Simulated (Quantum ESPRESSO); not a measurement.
## Projected density of states of magnetic ZrMnP

Aim: the densities of states of ZrMnP in the lowest state of several starts.

Program: Quantum ESPRESSO 7.5. Level of theory: PBEsol; plane waves with GBRV 1.5 PBEsol potentials, no spin-orbit coupling. Results are calculated unless marked as measured.

## Step 1: The structure

The structure is orthorhombic, space group Pnma (No. 62). The conventional cell has a = 6.448 Å, b = 3.631 Å, c = 7.588 Å, α = 90.00°, β = 90.00°, γ = 90.00°. Nearest to Zr lie 5 P at 2.67 to 2.75 Å and 5 Mn at 2.91 to 2.99 Å. Nearest to Mn lie 4 P at 2.40 to 2.51 Å and 2 Mn at 2.67 Å and 5 Zr at 2.91 to 2.99 Å. Nearest to P lie 4 Mn at 2.40 to 2.51 Å and 5 Zr at 2.67 to 2.75 Å. Farther neighbours are not listed.

The cell comes from Materials Project 2023-11-01, a database of computed structures, and need not be the stable phase.

## Step 2: The magnetic state

This state came out lowest in a comparison of starts that is told elsewhere.

The input, pw.in:

```
&CONTROL
  calculation = 'scf'
  prefix = 'pwscf'
  outdir = './tmp'
  pseudo_dir = './pseudo'
  disk_io = 'low'
/
&SYSTEM
  ibrav = 0
  celldm(1) = 8
  nat = 12
  ntyp = 3
  ecutwfc = 40
  ecutrho = 280
  nbnd = 92
  occupations = 'smearing'
  smearing = 'fd'
  degauss = 0.00734986
  nspin = 2
  starting_magnetization(1) = 0
  starting_magnetization(2) = 0.2333
  starting_magnetization(3) = 0
/
&ELECTRONS
  conv_thr = 2.4d-08
  electron_maxstep = 150
  mixing_beta = 0.3
/
ATOMIC_SPECIES
Zr     91.2240 zr_pbesol_v1.uspp.F.UPF
Mn     54.9380 mn_pbesol_v1.5.uspp.F.UPF
P      30.9738 p_pbesol_v1.5.uspp.F.UPF
CELL_PARAMETERS alat
   1.5232228394710    0.0000000000000    0.0000000000000
   0.0000000000000    0.8578013034148    0.0000000000000
   0.0000000000000    0.0000000000000    1.7923418738479
ATOMIC_POSITIONS crystal
Zr      0.0329961200    0.2500000000    0.3238858900
Zr      0.5329961200    0.2500000000    0.1761141100
Zr      0.4670038800    0.7500000000    0.8238858900
Zr      0.9670038800    0.7500000000    0.6761141100
Mn      0.8652108400    0.7500000000    0.0599014500
Mn      0.6347891600    0.2500000000    0.5599014500
Mn      0.3652108400    0.7500000000    0.4400985500
Mn      0.1347891600    0.2500000000    0.9400985500
P       0.7651463200    0.2500000000    0.8722521600
P       0.2651463100    0.2500000000    0.6277478400
P       0.2348536800    0.7500000000    0.1277478400
P       0.7348536800    0.7500000000    0.3722521600
K_POINTS automatic
4 8 4 0 0 0
```

Launch:

```sh
> OMP_NUM_THREADS=1 mpirun -n 4 pw.x -nk 4 -in pw.in > pw.out
```

Output:

```text
Program PWSCF v.7.5 starts

     Message from routine setup:
     using ibrav=0 with symmetry is DISCOURAGED, use correct ibrav instead

     K-points division:     npool     =       4
     Subspace diagonalization in iterative solution of the eigenvalue problem:

     bravais-lattice index     =            0
     lattice parameter (alat)  =       8.0000  a.u.
     unit-cell volume          =    1199.0601 (a.u.)^3
     number of atoms/cell      =           12
     number of atomic types    =            3
     number of electrons       =       128.00
     number of Kohn-Sham states=           92
     kinetic-energy cutoff     =      40.0000  Ry
     charge density cutoff     =     280.0000  Ry
     scf convergence threshold =      2.4E-08
     mixing beta               =       0.3000
     number of iterations used =            8  plain     mixing
     Exchange-correlation= SLA  PW   PSX  PSC
                           (   1   4  10   8   0   0   0)

     celldm(1)=   8.000000  celldm(2)=   0.000000  celldm(3)=   0.000000
     celldm(4)=   0.000000  celldm(5)=   0.000000  celldm(6)=   0.000000

     crystal axes: (cart. coord. in units of alat)
               a(1) = (   1.523223   0.000000   0.000000 )
               a(2) = (   0.000000   0.857801   0.000000 )
               a(3) = (   0.000000   0.000000   1.792342 )

     reciprocal axes: (cart. coord. in units 2 pi/alat)
               b(1) = (  0.656503  0.000000  0.000000 )
               b(2) = (  0.000000  1.165771  0.000000 )
               b(3) = (  0.000000  0.000000  0.557929 )

     PseudoPot. # 1 for Zr read from file:
     zr_pbesol_v1.uspp.F.UPF
     Pseudo is Ultrasoft + core correction, Zval = 12.0

     PseudoPot. # 2 for Mn read from file:
     mn_pbesol_v1.5.uspp.F.UPF
     Pseudo is Ultrasoft + core correction, Zval = 15.0

     PseudoPot. # 3 for P  read from file:
     p_pbesol_v1.5.uspp.F.UPF
     Pseudo is Ultrasoft + core correction, Zval =  5.0

     atomic species   valence    mass     pseudopotential
     Zr               12.00    91.22400     Zr( 1.00)
     Mn               15.00    54.93800     Mn( 1.00)
     P                 5.00    30.97380     P ( 1.00)

     Starting magnetic structure
     atomic species   magnetization
     Zr              0.000
     Mn              0.233
     P               0.000

      8 Sym. Ops., with inversion, found ( 6 have fractional translation)

   Cartesian axes

     site n.     atom                  positions (alat units)
         1        Zr     tau(   1) = (   0.0502604   0.2144503   0.5805142  )
         2        Zr     tau(   2) = (   0.8118719   0.2144503   0.3156567  )
         3        Zr     tau(   3) = (   0.7113510   0.6433510   1.4766852  )
         4        Zr     tau(   4) = (   1.4729624   0.6433510   1.2118276  )
         5        Mn     tau(   5) = (   1.3179089   0.6433510   0.1073639  )
         6        Mn     tau(   6) = (   0.9669253   0.2144503   1.0035348  )
         7        Mn     tau(   7) = (   0.5562975   0.6433510   0.7888071  )
         8        Mn     tau(   8) = (   0.2053139   0.2144503   1.6849780  )
         9        P      tau(   9) = (   1.1654884   0.2144503   1.5633741  )
        10        P      tau(  10) = (   0.4038769   0.2144503   1.1251387  )
        11        P      tau(  11) = (   0.3577345   0.6433510   0.2289678  )
        12        P      tau(  12) = (   1.1193459   0.6433510   0.6672031  )

     number of k points=    45  Fermi-Dirac smearing, width (Ry)=  0.0073
                       cart. coord. in units 2pi/alat
        k(    1) = (   0.0000000   0.0000000   0.0000000), wk =   0.0078125
        k(    2) = (   0.0000000   0.0000000   0.1394823), wk =   0.0156250
        k(    3) = (   0.0000000   0.0000000  -0.2789646), wk =   0.0078125
        k(    4) = (   0.0000000   0.1457214   0.0000000), wk =   0.0156250
        k(    5) = (   0.0000000   0.1457214   0.1394823), wk =   0.0312500
        [... 40 further k-points ...]

     Dense  grid:    94913 G-vectors     FFT dimensions: (  72,  40,  80)

     Smooth grid:    40947 G-vectors     FFT dimensions: (  50,  30,  60)

     Check: negative core charge=   -0.000029
     Generating pointlists ...
     new r_m :   0.2601 (alat units)  2.0811 (a.u.) for type    1
     new r_m :   0.2335 (alat units)  1.8677 (a.u.) for type    2
     new r_m :   0.2335 (alat units)  1.8677 (a.u.) for type    3

     Initial potential from superposition of free atoms

     starting charge     125.9912, renormalised to     128.0000

     negative rho (up, down):  1.218E-01 1.221E-01
     Starting wfcs are  120 randomized atomic wfcs

     Self-consistent Calculation

     iteration #  1     ecut=    40.00 Ry     beta= 0.30
     Davidson diagonalization with overlap
     ethr =  1.00E-02,  avg # of iterations =  2.8

     negative rho (up, down):  1.214E-01 1.212E-01

     total energy              =   -1303.03677309 Ry
     estimated scf accuracy    <       2.73732280 Ry

     total magnetization       =     8.34 Bohr mag/cell
     absolute magnetization    =    10.26 Bohr mag/cell

     iteration #  2     ecut=    40.00 Ry     beta= 0.30
     Davidson diagonalization with overlap
     ethr =  2.14E-03,  avg # of iterations =  2.2

     negative rho (up, down):  1.217E-01 1.215E-01

     total energy              =   -1303.00651276 Ry
     estimated scf accuracy    <       7.25940781 Ry

     total magnetization       =     7.66 Bohr mag/cell
     absolute magnetization    =     9.15 Bohr mag/cell

     [... further iterations left out ...]

     iteration # 13     ecut=    40.00 Ry     beta= 0.30
     Davidson diagonalization with overlap
     ethr =  1.57E-10,  avg # of iterations =  4.0

     negative rho (up, down):  1.233E-01 1.224E-01

     total energy              =   -1303.74815816 Ry
     estimated scf accuracy    <       0.00000006 Ry

     total magnetization       =     7.78 Bohr mag/cell
     absolute magnetization    =     9.39 Bohr mag/cell

     iteration # 14     ecut=    40.00 Ry     beta= 0.30
     Davidson diagonalization with overlap
     ethr =  4.42E-11,  avg # of iterations =  3.6

     negative rho (up, down):  1.233E-01 1.224E-01

     Magnetic moment per site  (integrated on atomic sphere of radius R)
     atom   1 (R=0.260)  charge=  9.2570  magn= -0.0793
     atom   2 (R=0.260)  charge=  9.2570  magn= -0.0793
     atom   3 (R=0.260)  charge=  9.2570  magn= -0.0793
     atom   4 (R=0.260)  charge=  9.2570  magn= -0.0793
     atom   5 (R=0.233)  charge= 13.1325  magn=  1.9865
     atom   6 (R=0.233)  charge= 13.1325  magn=  1.9865
     atom   7 (R=0.233)  charge= 13.1325  magn=  1.9865
     atom   8 (R=0.233)  charge= 13.1325  magn=  1.9865
     atom   9 (R=0.233)  charge=  3.0342  magn= -0.0196
     atom  10 (R=0.233)  charge=  3.0342  magn= -0.0196
     atom  11 (R=0.233)  charge=  3.0342  magn= -0.0196
     atom  12 (R=0.233)  charge=  3.0342  magn= -0.0196

     End of self-consistent calculation

     [... lines left out ...]
     the Fermi energy is    16.0452 ev

!    total energy              =   -1303.74815837 Ry
     estimated scf accuracy    <       0.00000001 Ry
     smearing contrib. (-TS)   =      -0.01261192 Ry
     internal energy E=F+TS    =   -1303.73554645 Ry

     The total energy is F=E-TS. E is the sum of the following terms:
     one-electron contribution =    -517.05177263 Ry
     hartree contribution      =     325.85372374 Ry
     xc contribution           =    -200.55612254 Ry
     ewald contribution        =    -911.98137502 Ry

     total magnetization       =     7.78 Bohr mag/cell
     absolute magnetization    =     9.39 Bohr mag/cell

     convergence has been achieved in  14 iterations

=------------------------------------------------------------------------------=
   JOB DONE.
=------------------------------------------------------------------------------=
```

It took 2.8 min on 4 MPI ranks of AMD EPYC 9R45, shared host; peak memory 1.5 GiB; 11 min of CPU time.

Spin moment in the atom's sphere by atom:

| atom | spin moment in the atom's sphere (μB) |
| --- | --- |
| Zr1 | -0.08 |
| Zr2 | -0.08 |
| Zr3 | -0.08 |
| Zr4 | -0.08 |
| Mn5 | 1.99 |
| Mn6 | 1.99 |
| Mn7 | 1.99 |
| Mn8 | 1.99 |
| P9 | -0.02 |
| P10 | -0.02 |
| P11 | -0.02 |
| P12 | -0.02 |

Numbers from this step:

```yaml
smearing_term_ts: 0.1716 eV
magnetization: 7.778 μB
absolute_magnetization: 9.385 μB
final_state: ferromagnetic
```

(Part 1 of 2 ends here.)

[Logs and program files are shortened in this print: banners, set-up blocks, solver, clock and traceback lines can be left out without a mark of their own.]

[Logs are printed without paths, hosts, clocks, repeated set-up lines and the standing remarks that a program may print on its own settings, such as how far it seeks lower states.]

[Hosts, paths, dates, database ids (printed as entryN), source tags and the programs' standing remarks are cut or masked in the printed files.]

[Where a cell is said to come from a database of computed structures, the database is the Materials Project.]
